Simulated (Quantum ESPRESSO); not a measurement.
# GdAl2: parallel and opposed starts

Aim: find out which collinear order of GdAl2 costs least.

Main program and level: Quantum ESPRESSO 7.5; PBE with U = 6 eV on Gd f (atomic projectors); plane waves with SSSP 1.3 efficiency PBE potentials, no spin-orbit coupling.

This is a report of a sequence of runs, with most program output left out.

### Step 1. The starting structure

Symmetry: Fd-3m, No. 227, cubic system. The conventional cell has a = 7.884 Å, b = 7.884 Å, c = 7.884 Å, α = 90.00°, β = 90.00°, γ = 90.00°. Gd has 12 Al at 3.27 Å and 4 Gd at 3.41 Å nearest. Nearest to Al lie 6 Al at 2.79 Å and 6 Gd at 3.27 Å. Farther neighbours are not listed.

The cell comes from Materials Project 2023-11-01, a database of computed structures, and need not be the stable phase.

### Step 2. Start 1: ferro ++

The signs are those of the starting moments on the seeded atoms, the atoms that are given a moment.

pw.in reads:

```
&CONTROL
  calculation = 'scf'
  prefix = 'pwscf'
  outdir = './tmp'
  pseudo_dir = './pseudo'
  disk_io = 'nowf'
/
&SYSTEM
  ibrav = 0
  celldm(1) = 8
  nat = 6
  ntyp = 2
  ecutwfc = 50
  ecutrho = 400
  nbnd = 41
  occupations = 'smearing'
  smearing = 'fd'
  degauss = 0.00367493
  nspin = 2
  starting_magnetization(1) = 0.3889
  starting_magnetization(2) = 0
/
&ELECTRONS
  conv_thr = 1.2d-08
  electron_maxstep = 150
  mixing_beta = 0.3
/
ATOMIC_SPECIES
Gd    157.2500 Gd.paw.z_18.atompaw.wentzcovitch.v1.2.upf
Al     26.9815 Al.pbe-n-kjpaw_psl.1.0.0.UPF
CELL_PARAMETERS alat
   0.0000000000000    0.9312083528628    0.9312083528628
   0.9312083528628    0.0000000000000    0.9312083528628
   0.9312083528628    0.9312083528628    0.0000000000000
ATOMIC_POSITIONS crystal
Gd      0.5000000000    0.5000000000    0.5000000000
Gd      0.7500000000    0.7500000000    0.7500000000
Al      0.1250000000    0.1250000000    0.1250000000
Al      0.6250000000    0.1250000000    0.1250000000
Al      0.1250000000    0.6250000000    0.1250000000
Al      0.1250000000    0.1250000000    0.6250000000
K_POINTS automatic
8 8 8 0 0 0
HUBBARD {atomic}
U Gd-4f 6.0000
```

The run is started by

```console
> OMP_NUM_THREADS=1 mpirun -n 4 pw.x -nk 4 -in pw.in > pw.out
```

Elapsed: 2.4 min, on 4 MPI ranks of Arm Neoverse V1, shared host; peak memory 1.8 GiB; 9.5 min of CPU time.

Spin moment in the atom's sphere by atom:

```tsv
atom	spin moment in the atom's sphere (μB)
Gd1	7.29
Gd2	7.29
Al3	-0.02
Al4	-0.02
Al5	-0.02
Al6	-0.02
```

Read from the output:

```yaml
smearing_term_ts: 0.01877 eV
magnetization: 14.98 μB
absolute_magnetization: 15.24 μB
final_state: ferromagnetic
```

### Step 3. Run 2 (antiferro +−)

Changes to pw.in since step 2:

```diff
@@ -11,6 +11,6 @@
   nat = 6
-  ntyp = 2
+  ntyp = 3
   ecutwfc = 50
   ecutrho = 400
-  nbnd = 41
+  nbnd = 34
   occupations = 'smearing'
@@ -20,3 +20,4 @@
   starting_magnetization(1) = 0.3889
-  starting_magnetization(2) = 0
+  starting_magnetization(2) = -0.3889
+  starting_magnetization(3) = 0
 /
@@ -28,3 +29,4 @@
 ATOMIC_SPECIES
-Gd    157.2500 Gd.paw.z_18.atompaw.wentzcovitch.v1.2.upf
+Gd1   157.2500 Gd.paw.z_18.atompaw.wentzcovitch.v1.2.upf
+Gd2   157.2500 Gd.paw.z_18.atompaw.wentzcovitch.v1.2.upf
 Al     26.9815 Al.pbe-n-kjpaw_psl.1.0.0.UPF
@@ -35,4 +37,4 @@
 ATOMIC_POSITIONS crystal
-Gd      0.5000000000    0.5000000000    0.5000000000
-Gd      0.7500000000    0.7500000000    0.7500000000
+Gd1     0.5000000000    0.5000000000    0.5000000000
+Gd2     0.7500000000    0.7500000000    0.7500000000
 Al      0.1250000000    0.1250000000    0.1250000000
@@ -44,2 +46,3 @@
 HUBBARD {atomic}
-U Gd-4f 6.0000
+U Gd1-4f 6.0000
+U Gd2-4f 6.0000
```

It took 2.6 min on 4 MPI ranks; peak memory 1.8 GiB.

Spin moment in the atom's sphere by atom:

```tsv
atom	spin moment in the atom's sphere (μB)
Gd1	7.19
Gd2	-7.19
Al3	0.00
Al4	0.00
Al5	0.00
Al6	0.00
```

This step gave:

* smearing term TS: 0.04147 eV
* magnetization: 0 μB
* absolute magnetization: 14.86 μB
* final state: antiferromagnetic

### Step 4. Run 3 (antiferro q=(0,0,1/2) +−+−)

The cell is doubled to 12 atoms to hold this order. The wavevector q is in fractions of the reciprocal vectors of the crystal's primitive cell, as the cells of these inputs are built from it; moments change sign between cells as cos(2π q·R).

pw.in reads:

```
&CONTROL
  calculation = 'scf'
  prefix = 'pwscf'
  outdir = './tmp'
  pseudo_dir = './pseudo'
  disk_io = 'nowf'
/
&SYSTEM
  ibrav = 0
  celldm(1) = 8
  nat = 12
  ntyp = 3
  ecutwfc = 50
  ecutrho = 400
  nbnd = 63
  occupations = 'smearing'
  smearing = 'fd'
  degauss = 0.00367493
  nspin = 2
  starting_magnetization(1) = 0.3889
  starting_magnetization(2) = -0.3889
  starting_magnetization(3) = 0
/
&ELECTRONS
  conv_thr = 2.4d-08
  electron_maxstep = 150
  mixing_beta = 0.3
/
ATOMIC_SPECIES
Gd1   157.2500 Gd.paw.z_18.atompaw.wentzcovitch.v1.2.upf
Gd2   157.2500 Gd.paw.z_18.atompaw.wentzcovitch.v1.2.upf
Al     26.9815 Al.pbe-n-kjpaw_psl.1.0.0.UPF
CELL_PARAMETERS alat
   0.0000000000000    0.9312083528628    0.9312083528628
   0.9312083528628    0.0000000000000    0.9312083528628
   1.8624167057256    1.8624167057256    0.0000000000000
ATOMIC_POSITIONS crystal
Gd1     0.5000000000    0.5000000000    0.2500000000
Gd2     0.5000000000    0.5000000000    0.7500000000
Gd1     0.7500000000    0.7500000000    0.3750000000
Gd2     0.7500000000    0.7500000000    0.8750000000
Al      0.1250000000    0.1250000000    0.0625000000
Al      0.1250000000    0.1250000000    0.5625000000
Al      0.6250000000    0.1250000000    0.0625000000
Al      0.6250000000    0.1250000000    0.5625000000
Al      0.1250000000    0.6250000000    0.0625000000
Al      0.1250000000    0.6250000000    0.5625000000
Al      0.1250000000    0.1250000000    0.3125000000
Al      0.1250000000    0.1250000000    0.8125000000
K_POINTS automatic
8 8 4 0 0 0
HUBBARD {atomic}
U Gd1-4f 6.0000
U Gd2-4f 6.0000
```

The job ended after 14 min (4 MPI ranks; peak memory 3.9 GiB).

Spin moment in the atom's sphere by atom:

```tsv
atom	spin moment in the atom's sphere (μB)
Gd1	7.27
Gd2	-7.27
Gd3	7.27
Gd4	-7.27
Al5	0.00
Al6	0.00
Al7	0.00
Al8	0.00
Al9	0.00
Al10	0.00
Al11	-0.03
Al12	0.03
```

This step gave:

```yaml
smearing_term_ts: 0.06906 eV
magnetization: 0 μB
absolute_magnetization: 30.35 μB
final_state: antiferromagnetic
```

### Step 5. Start 4: no spin polarisation

pw.in reads:

```
&CONTROL
  calculation = 'scf'
  prefix = 'pwscf'
  outdir = './tmp'
  pseudo_dir = './pseudo'
  disk_io = 'nowf'
/
&SYSTEM
  ibrav = 0
  celldm(1) = 8
  nat = 6
  ntyp = 2
  ecutwfc = 50
  ecutrho = 400
  nbnd = 34
  occupations = 'smearing'
  smearing = 'fd'
  degauss = 0.00367493
/
&ELECTRONS
  conv_thr = 1.2d-08
  electron_maxstep = 150
  mixing_beta = 0.3
/
ATOMIC_SPECIES
Gd    157.2500 Gd.paw.z_18.atompaw.wentzcovitch.v1.2.upf
Al     26.9815 Al.pbe-n-kjpaw_psl.1.0.0.UPF
CELL_PARAMETERS alat
   0.0000000000000    0.9312083528628    0.9312083528628
   0.9312083528628    0.0000000000000    0.9312083528628
   0.9312083528628    0.9312083528628    0.0000000000000
ATOMIC_POSITIONS crystal
Gd      0.5000000000    0.5000000000    0.5000000000
Gd      0.7500000000    0.7500000000    0.7500000000
Al      0.1250000000    0.1250000000    0.1250000000
Al      0.6250000000    0.1250000000    0.1250000000
Al      0.1250000000    0.6250000000    0.1250000000
Al      0.1250000000    0.1250000000    0.6250000000
K_POINTS automatic
8 8 8 0 0 0
HUBBARD {atomic}
U Gd-4f 6.0000
```

Run time: 2.8 min. Hardware: 4 MPI ranks; peak memory 1.5 GiB; 11 min of CPU time.

This step gave:

```yaml
smearing_term_ts: 0.5477 eV
final_state: non-magnetic (no spin polarisation)
```

### Step 6. An input with a fault

As a test, an input with a fault in it is run.

pw.in reads:

```
&CONTROL
  calculation = 'scf'
  prefix = 'pwscf'
  outdir = './tmp'
  pseudo_dir = './pseudo'
  disk_io = 'nowf'
/
&SYSTEM
  ibrav = 0
  nat = 6
  ntyp = 2
  ecutwfc = 50
  ecutrho = 400
  nbnd = 41
  occupations = 'smearing'
  smearing = 'fd'
  degauss = 0.00367493
  nspin = 2
  starting_magnetization(1) = 0.3889
  starting_magnetization(2) = 0
/
&ELECTRONS
  conv_thr = 1.2d-08
  electron_maxstep = 50
  mixing_beta = 0.3
/
ATOMIC_SPECIES
Gd    157.2500 Gd.paw.z_18.atompaw.wentzcovitch.v1.2.upf
Al     26.9815 Al.pbe-n-kjpaw_psl.1.0.0.UPF
CELL_PARAMETERS angstrom
   0.0000000000    3.9421939115    3.9421939115
   3.9421939115    0.0000000000    3.9421939115
   3.9421939115    3.9421939115    0.0000000000
ATOMIC_POSITIONS crystal
Gd      0.5000000000    0.5000000000    0.5000000000
Gd      0.7500000000    0.7500000000    0.7500000000
Al      0.1250000000    0.1250000000    0.1250000000
Al      0.6250000000    0.1250000000    0.1250000000
Al      0.1250000000    0.6250000000    0.1250000000
Al      0.1250000000    0.1250000000    0.6250000000
K_POINTS automatic
1 1 1 0 0 0
HUBBARD {atomic}
U Gd-4f 6.0000
```

The run is started by

```console
> OMP_NUM_THREADS=1 mpirun -n 4 pw.x -in pw.in > pw.out
```

Run time: 58 s. Hardware: 4 MPI ranks; peak memory 1.3 GiB.

Convergence was reached, yet the input spoils the result.

The fault in the input: one k-point for a small cell.

The two runs compared:

```tsv
quantity	this run	same start on sound input	difference
largest moment (μB)	7.3534	7.2851	0.0684
magnetization (μB)	16	14.985	1.02
absolute magnetization (μB)	16.105	15.236	0.869
```

One result that differs is the magnetization, 16 μB against 15.0 μB.

### Step 7. Energies of the orders

An order is kept where moments of 0.15 μB or more survive with the typed signs; meshes match where a doubled cell samples the same k points as the first cell.

Orders:

```tsv
start	final state	typed order kept	energy over the lowest (meV a seeded atom)	largest site moment (μB)	net moment (μB a cell of the first run)	mesh matched	CPU time (s)
ferro ++	ferromagnetic	yes	0	7.285	14.98	yes	572.6
antiferro +-	antiferromagnetic	yes	41.36	7.188	9.30e-4	yes	633.5
antiferro q=(0,0,1/2) +-+-	antiferromagnetic	yes	16.73	7.268	0	yes	3262
no spin polarisation	non-magnetic	-	17628	0	0	yes	671.4
```

### Step 8. Occupations of the corrected shells in the lowest state

Occupations of the Hubbard shells:

```tsv
block	type	shell	spin	electrons	occupation numbers
1	Gd	4f	up	7.01	1.001 1.001 1.001 1.001 1.001 1.001 1.001
1	Gd	4f	down	0.0189	0.001 0.003 0.003 0.003 0.003 0.003 0.003
2	Gd	4f	up	7.01	1.001 1.001 1.001 1.001 1.001 1.001 1.001
2	Gd	4f	down	0.0189	0.001 0.003 0.003 0.003 0.003 0.003 0.003
```

### Step 9. What came out

```
lowest state found                       : ferromagnetic (from ferro ++)
largest site moment                      : 7.29 μB
next state with moments                  : antiferromagnetic, 16.7 meV a seeded atom higher
state without moments (under the same U) : 17628 meV a seeded atom higher
```

Under a U the spinless run pays the Hubbard penalty of a partly filled shell, so its energy overstates what forming the moments gains. The smearing terms TS of the orders run from 9.4 to 21 meV a seeded atom, so the differences would change at a smaller width: an order with a larger TS is lowered more by the smearing. This is the lowest of 4 collinear or spinless starts, no proof of the ground state. The 4f shell is half filled, so the spin-only picture is fair. In another run degenerate orbitals of a corrected shell are partly filled, so under the U its energy may be too high.

[Logs and program files are shortened in this print: banners, set-up blocks, solver, clock and traceback lines can be left out without a mark of their own.]

[Logs are printed without paths, hosts, clocks, repeated set-up lines and the standing remarks that a program may print on its own settings, such as how far it seeks lower states.]

[Hosts, paths, dates, database ids (printed as entryN), source tags and the programs' standing remarks are cut or masked in the printed files.]

[Where a cell is said to come from a database of computed structures, the database is the Materials Project.]
